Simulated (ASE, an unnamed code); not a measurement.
# Settings and their price: CuH5C4N2OF2 (P2_1/c) (120 atoms)

The cell holds 120 atoms: 8 Cu, 40 H, 32 C, 16 N, 8 O and 16 F. Its edges and angles: a = 16.132 Å, b = 7.611 Å, c = 10.307 Å, α = 90.0°, β = 115.2°, γ = 90.0°. It derives from CuH5C4N2OF2 (P2_1/c), repeated 2×1×1. CuH5C4N2OF2, space group P2_1/c, structure from the Crystallography Open Database, 2 x 1 x 1 conventional cells; every coordinate displaced by a Gaussian of 0.02 Å; bonds to H set to neutron lengths (C-H 1.089, N-H 1.015, O-H 0.983, B-H 1.19 Å) where the listed ones are shorter.

Geometry: as in the input.

Reference run: Kohn-Sham DFT, PBE+D4, PAW (set soft_2), plane waves (unnamed code), cutoff 420 eV, k-mesh 1×2×2, fermi-dirac smearing of 0.05 eV.

- r.m.s. force component: 0.9262 eV/Å
- pressure: 2.091 GPa
- spacing of highest filled and lowest empty level: 0.0075 eV
- SCF cycles: 23
- time: 1.8 min on 4 threads of Arm Neoverse V2, shared host

Variants, in no order:
A. Γ point alone
B. k-mesh 2×3×3
C. functional PBEsol+D4

**Question.** Rank the variants by how far their forces lie from the reference's, least first.

B, A, C.

| variant | Δ force, r.m.s. (meV/Å) | share of r.m.s. force (%) |
| --- | --- | --- |
| B. k-mesh 2×3×3 | 1.79 | 0.193 |
| A. Γ point alone | 16.1 | 1.74 |
| C. functional PBEsol+D4 | 130 | 14.1 |

The main run has no spin polarisation, so moments on Cu can't form in it, and no Hubbard term.

[Hosts, paths, dates, database ids (printed as entryN), source tags and the programs' standing remarks are cut or masked in the printed files.]
